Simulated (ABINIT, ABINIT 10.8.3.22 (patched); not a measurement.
# Excitons of Li2HN (R3m) on ever denser meshes

Wanted: excitons and ε₂ of Li2HN (R3m), with cost.

Calculated with ABINIT 10.8.3.22 (patched build); PBEsol and many-body steps on it, plane waves.

## 1. The starting structure

It takes space group R3m (No. 160, trigonal). The conventional cell has a = 3.603 Å, b = 3.603 Å, c = 9.097 Å, α = 90.00°, β = 90.00°, γ = 120.00°. Nearest to Li lie 1 H at 1.76 Å and 3 N at 2.09 Å. Li has 4 N at 2.07 to 2.29 Å and 3 H at 2.08 Å nearest. Nearest to H lie 1 N at 1.03 Å and 4 Li at 1.76 to 2.08 Å. Nearest to N lie 1 H at 1.03 Å and 7 Li at 2.07 to 2.29 Å. Farther neighbours and most contacts between anions are not listed.

The cell and positions are those that the Materials Project relaxed with its own functionals (PBE, PBE+U or r2SCAN), kept fixed.

## 2. Empty states on the mesh, 4×4×4 mesh, 33 bands

This step: ABINIT 10.8.3.22 (patched build); DFT, PBEsol, plane waves, norm-conserving pseudopotentials.

The sums over transitions need many empty states on a uniform mesh; this step solves for them.

run.abi reads:

```
acell 3*1.0 Angstrom
rprim 
  1.801550854310 1.040125870694 3.032341226900
  -1.801550854310 1.040125870694 3.032341226900
  0.000000000000 -2.080251741389 3.032341226900
ntypat 3
znucl 3 1 7
natom 4
typat 1 1 2 3
xred 
  0.282210000000 0.282210000000 0.282210000000
  0.747246000000 0.747246000000 0.747246000000
  0.088517000000 0.088517000000 0.088517000000
  0.975026000000 0.975026000000 0.975026000000
pp_dirpath "pseudos"
pseudos "Li.upf, H.upf, N.upf"
ecut 36
ngkpt 4 4 4
nshiftk 1
shiftk 0 0 0
kptopt 1
chksymbreak 0
iscf -2
irdden 1
istwfk *1
nband 33
nbdbuf 4
tolwfr 1e-09
nstep 60
prtvol 0
indata_prefix "in"
outdata_prefix "out"
tmpdata_prefix "tmp"
```

Run with:

```console
$ abinit run.abi > log
```

Numbers of over 12 decimals in the logs are rounded to 6 here.

The program printed:

```text
.Version 10.8.3.22 of ABINIT. v10.8.2 released Aug 2026.

 Symmetries : space group R3 m (#160); Bravais hR (rhombohedral)
[... echo of the input left out ...]
== DATASET  1 ==================================================================
-   mpi_nproc: 1, omp_nthreads: -1 (-1 if OMP is not activated)

--- !DatasetInfo
iteration_state: {dtset: 1, }
dimensions: {natom: 4, nkpt: 13, mband: 33, nsppol: 1, nspinor: 1, nspden: 1, mpw: 2393, }
cutoff_energies: {ecut:  36.0, pawecutdg:  -1.0, }
[...]
0.86037    0.88420    0.88420    0.90234    1.12113    1.34539    1.34539    1.42527
   1.42527    1.44335    1.44335    1.48238    1.51737    1.59375    1.59375    1.71479
   1.75002
 prteigrs : prtvol=0 or 1, do not print more k-points.

== END DATASET(S) ==============================================================
================================================================================

 -outvars: echo values of variables after computation  --------
            nband          33
             nkpt          13
          spgroup         160
 [... the other variables as echoed above ...]

 Calculation completed.
```

The job ended after 13 s (1 MPI rank of Intel Xeon Platinum 8375C at 2.90GHz (Ice Lake), shared host; peak memory 0.07 GiB).

Numbers from this step:

```
gap                                                           : 2.408 eV
k of the valence top                                          : 0, 0, 0
k of the conduction bottom                                    : 0, 0, 0
least direct gap                                              : 2.408 eV
k points computed                                             : 13
lowest point of the top converged band, above the valence top : 37.80 eV
```

On this mesh the gap is 2.408 eV.

The density comes from a self-consistent run that is not shown.

## 3. Screening, 4×4×4 mesh, 29 bands, screening to 98 eV

The RPA dielectric matrix is built and inverted for each q.

This step: RPA screening on PBEsol, plane waves, norm-conserving pseudopotentials.

run.abi, as its differences from that of step 2:

```diff
@@ -22,10 +22,11 @@
 chksymbreak 0
-iscf -2
-irdden 1
 istwfk *1
-nband 33
-nbdbuf 4
-tolwfr 1e-09
-nstep 60
-prtvol 0
+occopt 1
+irdwfk 1
+optdriver 3
+nband 29
+ecuteps 3.6
+inclvkb 2
+awtr 1
+symchi 1
 indata_prefix "in"
```

Run with:

```console
$ abinit run.abi > log
```

The program printed:

```text
.Version 10.8.3.22 of ABINIT. v10.8.2 released Aug 2026.

 Symmetries : space group R3 m (#160); Bravais hR (rhombohedral)
[... echo of the input left out ...]
== DATASET  1 ==================================================================
-   mpi_nproc: 1, omp_nthreads: -1 (-1 if OMP is not activated)

--- !DatasetInfo
iteration_state: {dtset: 1, }
dimensions: {natom: 4, nkpt: 13, mband: 29, nsppol: 1, nspinor: 1, nspden: 1, mpw: 2393, }
cutoff_energies: {ecut:  36.0, pawecutdg:  -1.0, }
[...]
--------------------------------------------------------------------------------
[... chi0 elements left out ...]
 For q-point:  0.000010 0.000020 0.000030
  dielectric constant =   3.6441
  dielectric constant without local fields =   4.1439

  Average fulfillment of the sum rule on Im[epsilon] for q-point    1 :     41.26  [%]
[... wings left out ...]
  q-point number  2        q = ( 0.250000, 0.000000, 0.000000) [r.l.u.]
--------------------------------------------------------------------------------
[... chi0 elements left out ...]
  Average fulfillment of the sum rule on Im[epsilon] for q-point    2 :     61.60  [%]

 [... 11 further q-points ...]
```

Run time: 13 s. Hardware: 1 MPI rank; peak memory 0.17 GiB.

This step gave:

- ε∞ with local fields, on this mesh, along the program's q direction: 3.644
- the same without local fields: 4.144
- plasma frequency: 22.03 eV
- plane waves in the screening matrix: 65

Local fields lower ε∞ by 12 %. On a Γ-centred mesh this coarse the value itself is usually too large, while a short band sum pulls it down.

## 4. Self-energy, 4×4×4 mesh, 29 bands, screening to 98 eV

The self-energy is evaluated for the states that the input lists, and the levels follow from it, in one-shot runs by the linearised quasiparticle equation.

This step: G0W0 on PBEsol, plane waves, norm-conserving pseudopotentials.

run.abi, as its differences from that of step 3:

```diff
@@ -25,8 +25,15 @@
 irdwfk 1
-optdriver 3
+optdriver 4
 nband 29
+gwcalctyp 0
+ecutsigx 36
+symsigma 1
+nkptgw 1
+kptgw 
+  0.0000000000 0.0000000000 0.0000000000
+bdgw 
+  5 8
 ecuteps 3.6
-inclvkb 2
-awtr 1
-symchi 1
+irdscr 1
+ppmodel 1
 indata_prefix "in"
```

Run with:

```console
$ abinit run.abi > log
```

The program printed:

```text
.Version 10.8.3.22 of ABINIT. v10.8.2 released Aug 2026.

 Symmetries : space group R3 m (#160); Bravais hR (rhombohedral)
[... echo of the input left out ...]
== DATASET  1 ==================================================================
-   mpi_nproc: 1, omp_nthreads: -1 (-1 if OMP is not activated)

--- !DatasetInfo
iteration_state: {dtset: 1, }
dimensions: {natom: 4, nkpt: 13, mband: 29, nsppol: 1, nspinor: 1, nspden: 1, mpw: 2393, }
cutoff_energies: {ecut:  36.0, pawecutdg:  -1.0, }
[...]
6   1.344 -15.942 -19.982   3.460   0.774  -0.292 -16.391  -0.449   0.895
        7   3.753 -10.253  -5.816  -3.190   0.820  -0.219  -9.230   1.023   4.775
        8   8.129  -9.332  -4.079  -3.574   0.825  -0.213  -7.947   1.384   9.513

== END DATASET(S) ==============================================================
================================================================================

 -outvars: echo values of variables after computation  --------
           etotal      0.0000000000E+00
            nband          29
             nkpt          13
          spgroup         160
 [... the other variables as echoed above ...]

 Calculation completed.
```

Elapsed: 2.5 s, on 1 MPI rank; peak memory 0.17 GiB.

Numbers from this step:

| Property | Result |
| --- | --- |
| G0W0 gap on the points computed | 3.880 eV |
| starting gap on the mesh | 2.408 eV |
| k of the valence top | 0, 0, 0 |
| k of the conduction bottom | 0, 0, 0 |
| least direct G0W0 gap on the computed points | 3.880 eV |

The gap on the mesh goes from 2.41 eV to 3.88 eV, a correction of +1.47 eV.

The gap opens by 1.472 eV; the next steps shift the empty bands rigidly by 1.472 eV.

## 5. Excitons

Light makes an electron and a hole together. The Bethe-Salpeter equation adds their screened attraction and their exchange, in a window of bands around the gap.

This step: Bethe-Salpeter equation on PBEsol with a scissors shift, plane waves, norm-conserving pseudopotentials.

run.abi, as its differences from that of step 4:

```diff
@@ -25,15 +25,17 @@
 irdwfk 1
-optdriver 4
-nband 29
-gwcalctyp 0
-ecutsigx 36
-symsigma 1
-nkptgw 1
-kptgw 
-  0.0000000000 0.0000000000 0.0000000000
-bdgw 
-  5 8
+optdriver 99
+bs_calctype 1
+mbpt_sciss 1.472 eV
+bs_loband 4
+nband 8
+bs_exchange_term 1
+bs_coulomb_term 11
+bs_coupling 0
+bs_algorithm 1
+bs_freq_mesh 0 10 0.1 eV
+zcut 0.15 eV
 ecuteps 3.6
+ecutwfn 18
+inclvkb 2
 irdscr 1
-ppmodel 1
 indata_prefix "in"
```

Run with:

```console
$ abinit run.abi > log
```

The program printed:

```text
.Version 10.8.3.22 of ABINIT. v10.8.2 released Aug 2026.

 Symmetries : space group R3 m (#160); Bravais hR (rhombohedral)
[... echo of the input left out ...]
== DATASET  1 ==================================================================
-   mpi_nproc: 1, omp_nthreads: -1 (-1 if OMP is not activated)

--- !DatasetInfo
iteration_state: {dtset: 1, }
dimensions: {natom: 4, nkpt: 13, mband: 8, nsppol: 1, nspinor: 1, nspden: 1, mpw: 875, }
cutoff_energies: {ecut:  18.0, pawecutdg:  -1.0, }
electrons: {nelect:   1.20000000E+01, charge:   0.00000000E+00, occopt:   1.00000000E+00, tsmear:   1.00000000E-02, }

 Exciton: Calculation of dielectric properties by solving the Bethe-Salpeter equation
 in frequency domain and reciprocal space on a transitions basis set.
 Based on a program developed by L. Reining, V. Olevano, F. Sottile,
 S. Albrecht, and G. Onida. Incorporated in ABINIT by M. Giantomassi.

.Using double precision arithmetic ; gwpc =  8

[... cell and pseudopotentials left out ...]
--------------------------------------------------------------------------------

 ==== K-mesh for the wavefunctions ====
 Number of points in the irreducible wedge :    13
[... list of points left out ...]
 Together with  6 symmetry operations and time-reversal symmetry
 yields    64 points in the full Brillouin Zone.

 ==== Q-mesh for the screening function ====
 Number of points in the irreducible wedge :    13
[... list of points left out ...]
 Together with  6 symmetry operations and time-reversal symmetry
 yields    64 points in the full Brillouin Zone.

 vcoul_init : cutoff-mode = AUXILIARY_FUNCTION
 q-points for optical limit:   1
     1)      0.000010    0.000020    0.000030
 setmesh: FFT mesh size selected  =    20x   20x   20
          total number of points  =         8000

 ==== Fundamental parameters for the solution of the Bethe-Salpeter equation: ====
 Algorithm: Direct diagonalization.
 Dimension of the v, W matrices,  npweps  = 65
 Cutoff for the wavefunctions,    npwwfn  = 875
 Number of k-points in the IBZ,   nkibz   = 13
 Highest empty band included,     nband   = 8
 === Spin UP ===
 Number of resonant transitions          384
 Lowest occupied state                   4
 Highest occupied state                  6
 Lowest unoccupied state                 7
 Highest unoccupied state                8
 Minimum frequency [eV]           Emin    =   0.00
 Maximum frequency [eV]           Emax    =  10.00
 Frequency step [eV]              dE      =   0.10
 Lorentzian broadening [eV]       eta     =   0.15
 RPA L0 with KS energies and KS wavefunctions
 Scissors operator energy [eV] =          1.47
 Local fields effects (v term) included
 Excitonic effects (W term) included
 Full W_GG' included
 W is read from an external SCR file
 Resonant-only calculation (Hermitian case)

 Calculating epsilon_Macro(q-->0,w), along the following directions:
 q = (  0.887712  0.000000  0.000000) [r.l.u.]
 q = (  0.000000  0.887712  0.000000) [r.l.u.]
 q = (  0.000000  0.000000  0.887712) [r.l.u.]
 q = (  0.541833 -0.541833  0.000000) [r.l.u.]
 q = (  0.312827  0.312827 -0.625655) [r.l.u.]
 q = (  0.912005  0.912005  0.912005) [r.l.u.]
 Number of electrons calculated from density =   11.9893; Expected =   12.0000
 average of density, n =  0.052112
 r_s =    1.6608
 omega_plasma =   22.0203 [eV]

. Writing resonant excitonic Hamiltonian on file out_BSR; file size=   0.00 [Gb].
 Direct diagonalization of the resonant excitonic Hamiltonian, Matrix size= 384
. Using LAPACK sequential version.
 Excitonic eigenvalues in eV up to n=   32
   3.00041   3.00128   4.30115   4.30398   4.53800   4.56522   4.56630   4.61683
   4.68901   4.69029   4.75160   4.75510   4.75574   4.81507   4.81578   4.94153
   4.96848   4.97428   5.00682   5.00741   5.01268   5.02388   5.02462   5.02836
   5.24344   5.24368   5.25600   5.26484   5.26906   5.28393   5.59198   5.59709

 First excitonic eigenvalue=    3.00 [eV]
 Last  excitonic eigenvalue=   14.18 [eV]

 GW  direct gap       3.88  0.00 [eV]
 EXC direct gap       3.00  0.00 [eV]
 EXC binding energy   0.88  0.00 [eV]

 Excitonic eigenvalues up to the GW energy gap [eV]
  1 (  3.00  0.00)
  2 (  3.00  0.00)

 Macroscopic dielectric function:
 omega [eV] <KS_RPA_nlf>  <GW_RPA_nlf>  <BSE>
   0.0000   3.1696   0.0000   2.6859   0.0000   3.1595   0.0000
   0.1000   3.1707   0.0033   2.6863   0.0012   3.1604   0.0029
   0.2000   3.1740   0.0066   2.6875   0.0024   3.1634   0.0059
   0.3000   3.1795   0.0100   2.6895   0.0036   3.1682   0.0089
   0.4000   3.1872   0.0136   2.6923   0.0049   3.1751   0.0119
   0.5000   3.1974   0.0173   2.6960   0.0062   3.1840   0.0151
   0.6000   3.2101   0.0212   2.7005   0.0074   3.1951   0.0184
   0.7000   3.2254   0.0255   2.7059   0.0088   3.2085   0.0219
   0.8000   3.2437   0.0301   2.7121   0.0101   3.2242   0.0256
   0.9000   3.2652   0.0352   2.7193   0.0115   3.2424   0.0296

 Writing KS-RPA macroscopic dielectric function without local fields to file: out_RPA_NLF_MDF
 Writing GW-RPA macroscopic dielectric function without local fields to file: out_GW_NLF_MDF
 Writing EXC Macroscopic dielectric function to file: out_EXC_MDF

== END DATASET(S) ==============================================================
================================================================================

 -outvars: echo values of variables after computation  --------
           etotal      0.0000000000E+00
            nband           8
             nkpt          13
          spgroup         160
 [... the other variables as echoed above ...]

 Calculation completed.
```

The job ended after 6.9 s (1 MPI rank; peak memory 0.09 GiB).

This step gave:

- direct gap of the transition levels: 3.880 eV
- transitions in the window: 384
- first strong exciton (over a fiftieth of the strongest listed): 3.000 eV
- lowest state: 3.000 eV
- binding of the lowest state below the direct gap: 0.8796 eV
- Coulomb term of one mesh cell: 0.8652 eV

The binding is 1.0 times the screened Coulomb term of one mesh cell (0.87 eV), so it is not shown settled.

The lowest state lies at 3.000 eV, 0.880 eV under the direct gap.

Lines within 3 meV are set at the lowest of them, and the highest group, which the list may cut short, is left out. Lines of the exciton spectrum (strongest = 100):

| position (eV) | lines merged | oscillator strength, relative |
| --- | --- | --- |
| 3.000 | 2 | 77 |
| 4.301 | 2 | 100 |
| 4.538 | 1 | 0.0 |
| 4.565 | 2 | 0.4 |
| 4.617 | 1 | 0.0 |
| 4.689 | 2 | 3.6 |
| 4.752 | 1 | 5.8 |
| 4.755 | 2 | 20 |
| 4.815 | 2 | 8.7 |

Mean over the three Cartesian directions of q; broadening 0.15 eV; transition window only. Limits: finite bands, cutoff and mesh; coarse k mesh; exciton not shown settled in the k mesh. The ε₂ by photon energy; read off at these points:

| photon energy (eV) | BSE | no electron-hole interaction | Kohn-Sham, no shift |
| --- | --- | --- | --- |
| 0.00 | 0 | 0 | 0 |
| 0.30 | 0.00847 | 0.0036 | 0.00953 |
| 0.70 | 0.0209 | 0.00863 | 0.0241 |
| 1.00 | 0.0322 | 0.0127 | 0.0385 |
| 1.40 | 0.0528 | 0.0192 | 0.0701 |
| 1.70 | 0.0769 | 0.0251 | 0.122 |
| 2.10 | 0.140 | 0.0356 | 0.427 |
| 2.40 | 0.264 | 0.0470 | 2.00 |
| 2.80 | 1.32 | 0.0730 | 0.373 |
| 3.00 | 3.54 | 0.0966 | 0.283 |
| 3.10 | 2.52 | 0.114 | 0.282 |
| 3.40 | 0.639 | 0.229 | 0.394 |
| 3.80 | 0.643 | 1.58 | 1.55 |
| 4.10 | 1.91 | 0.722 | 3.44 |
| 4.30 | 4.93 | 0.355 | 4.31 |
| 4.50 | 2.60 | 0.286 | 3.06 |
| 4.80 | 4.01 | 0.353 | 1.80 |
| 4.90 | 4.80 | 0.422 | 2.04 |
| 5.20 | 2.25 | 1.09 | 5.25 |
| 5.50 | 1.96 | 3.07 | 3.09 |
| 5.80 | 4.69 | 4.38 | 2.50 |
| 5.90 | 4.44 | 3.78 | 2.57 |
| 6.20 | 3.14 | 1.98 | 2.52 |
| 6.60 | 2.29 | 4.99 | 1.40 |
| 6.90 | 1.88 | 3.35 | 2.24 |
| 7.20 | 3.53 | 2.60 | 2.65 |
| 7.30 | 4.01 | 2.51 | 3.70 |
| 7.60 | 3.79 | 2.65 | 3.80 |
| 7.90 | 3.33 | 1.51 | 4.42 |
| 8.30 | 1.82 | 2.36 | 2.50 |
| 8.60 | 2.71 | 2.09 | 3.13 |
| 9.00 | 2.54 | 4.00 | 3.54 |
| 9.30 | 2.04 | 4.26 | 1.67 |
| 9.70 | 1.44 | 2.42 | 0.992 |
| 10.00 | 0.720 | 3.52 | 0.708 |

## 6. Triplet (no exchange term)

run.abi, as its differences from that of step 5:

```diff
@@ -28,5 +28,5 @@
 mbpt_sciss 1.472 eV
-bs_loband 4
+bs_loband 5
 nband 8
-bs_exchange_term 1
+bs_exchange_term 0
 bs_coulomb_term 11
@@ -34,3 +34,3 @@
 bs_algorithm 1
-bs_freq_mesh 0 10 0.1 eV
+bs_freq_mesh 0 8 0.05 eV
 zcut 0.15 eV
```

Run with:

```console
$ abinit run.abi > log
```

The program printed:

```text
.Version 10.8.3.22 of ABINIT. v10.8.2 released Aug 2026.

 Symmetries : space group R3 m (#160); Bravais hR (rhombohedral)
[... echo of the input left out ...]
== DATASET  1 ==================================================================
-   mpi_nproc: 1, omp_nthreads: -1 (-1 if OMP is not activated)

--- !DatasetInfo
iteration_state: {dtset: 1, }
dimensions: {natom: 4, nkpt: 13, mband: 8, nsppol: 1, nspinor: 1, nspden: 1, mpw: 875, }
cutoff_energies: {ecut:  18.0, pawecutdg:  -1.0, }
electrons: {nelect:   1.20000000E+01, charge:   0.00000000E+00, occopt:   1.00000000E+00, tsmear:   1.00000000E-02, }

 Exciton: Calculation of dielectric properties by solving the Bethe-Salpeter equation
 in frequency domain and reciprocal space on a transitions basis set.
 Based on a program developed by L. Reining, V. Olevano, F. Sottile,
 S. Albrecht, and G. Onida. Incorporated in ABINIT by M. Giantomassi.

.Using double precision arithmetic ; gwpc =  8

[... cell and pseudopotentials left out ...]
--------------------------------------------------------------------------------

 ==== K-mesh for the wavefunctions ====
 Number of points in the irreducible wedge :    13
[... list of points left out ...]
 Together with  6 symmetry operations and time-reversal symmetry
 yields    64 points in the full Brillouin Zone.

 ==== Q-mesh for the screening function ====
 Number of points in the irreducible wedge :    13
[... list of points left out ...]
 Together with  6 symmetry operations and time-reversal symmetry
 yields    64 points in the full Brillouin Zone.

 vcoul_init : cutoff-mode = AUXILIARY_FUNCTION
 q-points for optical limit:   1
     1)      0.000010    0.000020    0.000030
 setmesh: FFT mesh size selected  =    20x   20x   20
          total number of points  =         8000

[...]
q = (  0.912005  0.912005  0.912005) [r.l.u.]
 Number of electrons calculated from density =   11.9893; Expected =   12.0000
 average of density, n =  0.052112
 r_s =    1.6608
 omega_plasma =   22.0203 [eV]

. Writing resonant excitonic Hamiltonian on file out_BSR; file size=   0.00 [Gb].
 Direct diagonalization of the resonant excitonic Hamiltonian, Matrix size= 256
. Using LAPACK sequential version.
 Excitonic eigenvalues in eV up to n=   32
   2.94764   2.94846   4.14553   4.14849   4.53798   4.55072   4.55202   4.61658
   4.66395   4.66596   4.73270   4.73468   4.75170   4.80104   4.80204   4.85929
   4.94765   4.95466   5.00129   5.00183   5.01263   5.01877   5.01952   5.02830
   5.15641   5.22759   5.22807   5.25630   5.26128   5.26666   5.55380   5.55735

 First excitonic eigenvalue=    2.95 [eV]
 Last  excitonic eigenvalue=    9.99 [eV]

 GW  direct gap       3.88  0.00 [eV]
 EXC direct gap       2.95  0.00 [eV]
 EXC binding energy   0.93  0.00 [eV]

 Excitonic eigenvalues up to the GW energy gap [eV]
  1 (  2.95  0.00)
  2 (  2.95  0.00)

 Macroscopic dielectric function:
 omega [eV] <KS_RPA_nlf>  <GW_RPA_nlf>  <BSE>
   0.0000   2.8150   0.0000   2.3834   0.0000   2.8627  -0.0000
   0.0500   2.8153   0.0016   2.3835   0.0006   2.8630   0.0016
   0.1000   2.8161   0.0031   2.3837   0.0011   2.8638   0.0031
[...]
0.4000   2.8318   0.0129   2.3893   0.0045   2.8794   0.0128
   0.4500   2.8364   0.0147   2.3909   0.0051   2.8839   0.0145

 Writing KS-RPA macroscopic dielectric function without local fields to file: out_RPA_NLF_MDF
 Writing GW-RPA macroscopic dielectric function without local fields to file: out_GW_NLF_MDF
 Writing EXC Macroscopic dielectric function to file: out_EXC_MDF

== END DATASET(S) ==============================================================
================================================================================

 -outvars: echo values of variables after computation  --------
           etotal      0.0000000000E+00
            nband           8
             nkpt          13
          spgroup         160
 [... the other variables as echoed above ...]

 Calculation completed.
```

Run time: 5.1 s. Hardware: 1 MPI rank; peak memory 0.09 GiB.

The lowest triplet lies at 2.948 eV; without spin-orbit coupling triplets are dark, so no spectrum is read.

[end of part 1 of 3]

[Paths, hosts, dates, memory and timing lines, banners, echoed tables and standing remarks are left out of the program output.]

[Logs are printed without paths, hosts, clocks, repeated set-up lines and the standing remarks that a program may print on its own settings, such as how far it seeks lower states.]

[Runs of the session that timed out or met a known fault of the program may be left out.]

[Hosts, paths, dates, database ids (printed as entryN), source tags and the programs' standing remarks are cut or masked in the printed files.]

[G0W0 gaps are taken among the corrected bands and points alone; a level outside them can change the order at an edge.]

[Where the unnamed code stands beside ABINIT at settings called matched, ABINIT's density can come from a denser mesh and the files from another edition; pairs whose starting gaps differed by over 0.03 eV were left out, so agreement reads better than it is.]
